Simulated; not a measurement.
# Collinear magnetic orders of EuAl2Ga2, part 2 of 2

A self-consistent run ends on one state, which hangs on the start. Several orders of EuAl2Ga2 are therefore started and their energies compared.

Plane-wave spin-polarised DFT; first run at PBE with U = 7.8 eV on Eu f; each input names its own settings.

So far. Step 2 (Order 1, typed as ferro +): The run ends ferromagnetic, with moments up to 6.95 μB. Step 3 (Start 2: antiferro q=(0,0,1/2) +−): The run ends antiferromagnetic, with moments up to 6.95 μB, 0.514 meV an atom above the first run in free energy.

In doubt: couplings from runs with rigid moments are approximate, which bears on exchange couplings and what follows from them.

## 4. Order 3, typed as antiferro q=(0,1/2,0) +−

Level of this step: PBE with U = 7.8 eV on Eu f; plane-wave spin-polarised DFT, collinear, default PAW files, self-consistent single point.

A self-consistent run from these starting moments shows which magnetic state they lead to.

The cell is doubled to 10 atoms to hold this order.

This run holds the same structure in another cell (b 6.258 → 12.516 Å, c 12.516 → 6.258 Å).

input.yaml reads:

```yaml
crystal:
  lattice:
    - [-2.1361520742, 2.1361520742, 5.4806055178]
    - [4.2723041484, -4.2723041484, 10.9612110356]
    - [2.1361520742, 2.1361520742, -5.4806055178]
  atoms:
    - { symbol: Eu, position: [0.0, 0.0, 0.0], spin: 7.0 }
    - { symbol: Eu, position: [0.0, 0.5, 0.0], spin: -7.0 }
    - { symbol: Al, position: [0.75, 0.125, 0.5] }
    - { symbol: Al, position: [0.75, 0.625, 0.5] }
    - { symbol: Al, position: [0.25, 0.375, 0.5] }
    - { symbol: Al, position: [0.25, 0.875, 0.5] }
    - { symbol: Ga, position: [0.61412168, 0.30706084, 0.0] }
    - { symbol: Ga, position: [0.61412168, 0.80706084, 0.0] }
    - { symbol: Ga, position: [0.38587832, 0.19293916, 0.0] }
    - { symbol: Ga, position: [0.38587832, 0.69293916, 0.0] }
magnetization:
  spin_polarized: true
kpoints:
  mp_grid: { grid: [12, 6, 12] }
hamiltonian:
  xc: pbe
  hubbard:
    sites: [{ species: Eu, l: f, u_eff: 7.8 }]
    projectors: ortho-atomic
scf:
  occupations: { method: fermi_dirac, width: 0.15 }
  lower_state_search: "off"
checkpoint:
  write: ground.run
  compress: false
  write_wavefunctions: false
  write_every: 100000
```

On the command line:

```sh
$ dft run input.yaml --threads 4 --pin off --max-ram 8192MiB --backend cpu --events-out ev --progress --plain --runs-dir out
```

Numbers of over 12 decimals in the logs are rounded to 6 here.

Output:

```text
[...]
Crystal: 10 atoms, lattice volume = 200.070 Å³
Basis set: ecut = 420 eV, 3925 PW (Γ), FFT grids on a1+a3, a2+2a3, a3
Bands: 68, of which v1, the nominal top of the filled ones, is band 49 counted from 1 (48 counted from 0)
Symmetry: 4 space group operations
[...]
k-points: 242 of 864
[...]
Starting moments: Σ|m| = 14 μB on 2 of 10 sites
[...]
k-point 1 ↑: bands = [... 45 lower, 9.2656, 9.4781, 9.5566, 10.0417, 10.4760, 10.5810, 11.2479, 11.5185, ... 17 higher]
  k-point 2 ↑: bands = [... 45 lower, 8.8730, 8.9235, 8.9614, 9.1848, 11.0656, 11.9265, 12.0288, 12.0491, ... 17 higher]
  k-point 241 ↓: bands = [... 45 lower, 9.5606, 9.7269, 9.7599, 9.9952, 10.9369, 11.1733, 11.4456, 11.7378, ... 17 higher]
Occupation matrices written to <dir>
[key lines of the parts left out:]
SCF converged after 20 iterations (17 of them on 68 bands)
Magnetization: 0.0000 μB (49.0000 up, 49.0000 down)
Free energy (F): -34818.445906 eV
Fermi energy:    10.293851 eV
```

Elapsed: 2.6 min, on 4 threads of Arm Neoverse V2, shared host; peak memory 4.7 GiB.

Site moment by atom:

| atom | site moment (μB) |
| --- | --- |
| Eu1 | 6.95 |
| Eu2 | -6.95 |
| Al3 | 0.00 |
| Al4 | 0.00 |
| Al5 | 0.00 |
| Al6 | 0.00 |
| Ga7 | 0.00 |
| Ga8 | 0.00 |
| Ga9 | 0.00 |
| Ga10 | 0.00 |

The run ends antiferromagnetic, with moments up to 6.95 μB, 0.453 meV an atom above the first run in free energy.

## 5. Start 4: antiferro q=(1/2,1/2,1/2) +−

This order needs a doubled cell of 10 atoms.

This run holds the same structure in another cell (a 6.258 → 12.516 Å, b 12.516 → 10.961 Å, c 6.258 → 4.272 Å, α 140.1 → 90.0°, β 140.1 → 70.0°, γ 57.7 → 28.9°).

input.yaml, the sections that differ from step 4:

```yaml
crystal:
  lattice:
    - [-4.2723041484, 4.2723041484, 10.9612110356]
    - [0.0, 0.0, 10.9612110356]
    - [0.0, 4.2723041484, 0.0]
  atoms:
    - { symbol: Eu, position: [0.0, 0.0, 0.0], spin: 7.0 }
    - { symbol: Eu, position: [0.5, 0.0, 0.0], spin: -7.0 }
    - { symbol: Al, position: [0.0, 0.25, 0.5] }
    - { symbol: Al, position: [0.5, 0.25, 0.5] }
    - { symbol: Al, position: [0.5, 0.75, 0.5] }
    - { symbol: Al, position: [0.0, 0.75, 0.5] }
    - { symbol: Ga, position: [0.0, 0.61412168, 0.0] }
    - { symbol: Ga, position: [0.5, 0.61412168, 0.0] }
    - { symbol: Ga, position: [0.0, 0.38587832, 0.0] }
    - { symbol: Ga, position: [0.5, 0.38587832, 0.0] }
kpoints:
  mp_grid: { grid: [6, 12, 12] }
# magnetization, hamiltonian, scf, checkpoint: as in step 4
```

Output:

```text
[...]
Crystal: 10 atoms, lattice volume = 200.070 Å³
Basis set: ecut = 420 eV, 3901 PW (Γ)
Bands: 68, of which v1, the nominal top of the filled ones, is band 49 counted from 1 (48 counted from 0)
Symmetry: 16 space group operations
[...]
k-points: 100 of 864
[...]
Starting moments: Σ|m| = 14 μB on 2 of 10 sites
[...]
k-point 1 ↑: bands = [... 45 lower, 9.4901, 9.7209, 10.0437, 10.4175, 10.4358, 10.5761, 10.6193, 11.2493, ... 17 higher]
  k-point 2 ↑: bands = [... 45 lower, 8.9430, 9.4616, 9.7718, 9.9309, 10.9652, 11.1717, 11.4375, 11.9359, ... 17 higher]
  k-point 99 ↓: bands = [... 45 lower, 7.9808, 7.9808, 7.9972, 7.9972, 9.5200, 9.8652, 13.0756, 13.0756, ... 17 higher]
Occupation matrices written to <dir>
[key lines of the parts left out:]
SCF converged after 18 iterations (15 of them on 68 bands)
Magnetization: 0.0000 μB (49.0000 up, 49.0000 down)
Free energy (F): -34818.451825 eV
Fermi energy:    10.288675 eV
```

Run time: 69 s. Hardware: 4 threads; peak memory 2.4 GiB; 4.5 min of CPU time.

The run ends antiferromagnetic, with moments up to 6.95 μB, 0.139 meV an atom below the first run in free energy.

## 6. The states side by side

Lowest of the starts tried; no proof of the ground state. Ranking, by row:

| typed order | final state | order kept | energy over the lowest (meV an atom) | energy (meV a magnetic atom) | largest moment (μB) | net moment (μB a cell) | atoms |
| --- | --- | --- | --- | --- | --- | --- | --- |
| antiferro q=(1/2,1/2,1/2) +- | antiferromagnetic | yes | 0 | 0 | 6.952 | 0 | 10 |
| ferro + | ferromagnetic | yes | 0.139 | 0.696 | 6.95 | 7.096 | 5 |
| antiferro q=(0,1/2,0) +- | antiferromagnetic | yes | 0.592 | 2.959 | 6.947 | 0 | 10 |
| antiferro q=(0,0,1/2) +- | antiferromagnetic | yes | 0.653 | 3.267 | 6.947 | 0 | 10 |

## 7. Against a Heisenberg model

Couplings from a run on the lowest state (rigid moments), the nearest shells, then any above a tenth of the largest J:

```
 pair  distance (Å)  mean J (meV)  range within the shell (meV)
Eu–Eu          4.27         0.379                             0
Eu–Eu          6.04        0.0938                             0
Eu–Eu          6.26        0.0102                             0
Eu–Eu          8.54      -0.00649                             0
Eu–Eu          8.70        5.4e-4                             0
Eu–Eu          9.55      -0.00112                             0
Eu–Eu         10.59       -0.0867                             0
```

With E = −Σ J e·e over ordered pairs, summed pair by pair out to 10.96 Å, the orders cost (meV a magnetic atom):

```
                 typed order  self-consistent  from the couplings
antiferro q=(1/2,1/2,1/2) +-              0.0                 0.0
                     ferro +              0.7                 1.2
    antiferro q=(0,1/2,0) +-              3.0                 2.8
    antiferro q=(0,0,1/2) +-              3.3                 3.6
```

## 8. Summary of results

```json
{
 "lowest state found": "antiferromagnetic (typed antiferro q=(1/2,1/2,1/2) +−)",
 "largest site moment in that state": "6.95 μB",
 "net moment a cell in that state": "0 μB",
 "next state": "ferromagnetic, 0.696 meV a magnetic atom higher"
}
```

**Reading.** Of the runs that finished, the antiferromagnetic state from the start «antiferro q=(1/2,1/2,1/2) +−» lies lowest, with moments up to 6.95 μB, 0.70 meV a magnetic atom below the next, a ferromagnetic state. The two lowest states lie so close that the mesh, the functional or spin–orbit coupling could swap them. The moments on Eu change by no more than 1 % between the orders, so they keep their size. The couplings rank the orders as the self-consistent runs do; the largest miss is 0.511 meV, on an order at 0.696 meV. These are free energies at a smearing of 0.15 eV; extrapolated to zero width the step to the next state is 0.0633 meV a magnetic atom.

To bear in mind: Only free energies at a smearing of 0.15 eV are compared; with states at the Fermi level the differences shift at zero width. Only 4 distinct end states were reached, which is no proof of the ground state: further patterns and wavevectors are not in the ranking. The cell is a computed entry of a database, at its computed volume; whether it is the phase that this substance takes at low temperature was not checked, so the results belong to this structure alone. The program's own search for lower states was off in the run that this rests on. The 4f shell is half filled, so it carries no orbital moment to first order.

[Logs and program files are shortened in this print: banners, set-up blocks, solver, clock and traceback lines can be left out without a mark of their own.]

[Logs are printed without paths, hosts, clocks, repeated set-up lines and the standing remarks that a program may print on its own settings, such as how far it seeks lower states.]

[Hosts, paths, dates, database ids (printed as entryN), source tags and the programs' standing remarks are cut or masked in the printed files.]

[Where a cell is said to come from a database of computed structures, the database is the Materials Project.]
